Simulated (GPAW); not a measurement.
GaP (R-3m), treated twice.

```cif
data_structure
_symmetry_space_group_name_H-M 'P 1'
_symmetry_Int_Tables_number 1
_cell_length_a 6.8110
_cell_length_b 6.8110
_cell_length_c 6.8110
_cell_angle_alpha 33.151
_cell_angle_beta 33.151
_cell_angle_gamma 33.151
_cell_volume 84.10
loop_
_atom_site_label
_atom_site_type_symbol
_atom_site_fract_x
_atom_site_fract_y
_atom_site_fract_z
_atom_site_occupancy
Ga1 Ga 0.43537 0.43537 0.43537 1
Ga2 Ga 0.56463 0.56463 0.56463 1
P3 P 0.05739 0.05739 0.05739 1
P4 P 0.94261 0.94261 0.94261 1
```

The cell and positions are those that the Materials Project relaxed with its own functionals (PBE, PBE+U or r2SCAN), kept fixed. This is not the form that GaP usually takes at ambient conditions.

The first (GPAW, G0W0 on LDA, PAW, 4×4×4 mesh, 131 bands, screening to 78 eV, Godby-Needs plasmon pole) moved the gap on the mesh from 0.72 eV to 1.22 eV.

Q: What gap does the second give (GPAW, G0W0 on LDA, extrapolated in the cutoff, PAW, 4×4×4 mesh, screening to 130 eV, Godby-Needs plasmon pole)?

1.39 eV, that is +0.17 eV from the first. 

These stock PAW sets were not made for GW; the filled d or f shell of Ga lies in the frozen core, which bears on start and correction.

In the G0W0, extrapolated in the cutoff run levels were corrected at 2 k points alone, so a gap called «on the mesh» is the least over those, and an edge elsewhere would be missed.

Measured cost of this study's runs, whether or not they are used above (GPAW, LDA, GaP, 4 atoms, cutoff 450 eV), all on 4 MPI ranks of Arm Neoverse V1, shared host:

| run | k-mesh | bands | screening cutoff | frequencies | wall time |
| --- | --- | --- | --- | --- | --- |
| SCF | 8×8×8 | – | – | – | 25 s |
| states at fixed density | 4×4×4 | 293 | – | – | 40 s |
| G0W0 | 4×4×4 | 131 | 78 eV | plasmon pole | 2.3 min |
| G0W0 | 4×4×4 | – | 130 eV | plasmon pole | 9.6 min |

Each time is that of one step. Some steps read the files of earlier runs, which need not all be listed here.

[Paths, hosts, dates, memory and timing lines, banners, echoed tables and standing remarks are left out of the program output.]

[Logs are printed without paths, hosts, clocks, repeated set-up lines and the standing remarks that a program may print on its own settings, such as how far it seeks lower states.]

[Runs of the session that timed out or met a known fault of the program may be left out.]

[Hosts, paths, dates, database ids (printed as entryN), source tags and the programs' standing remarks are cut or masked in the printed files.]
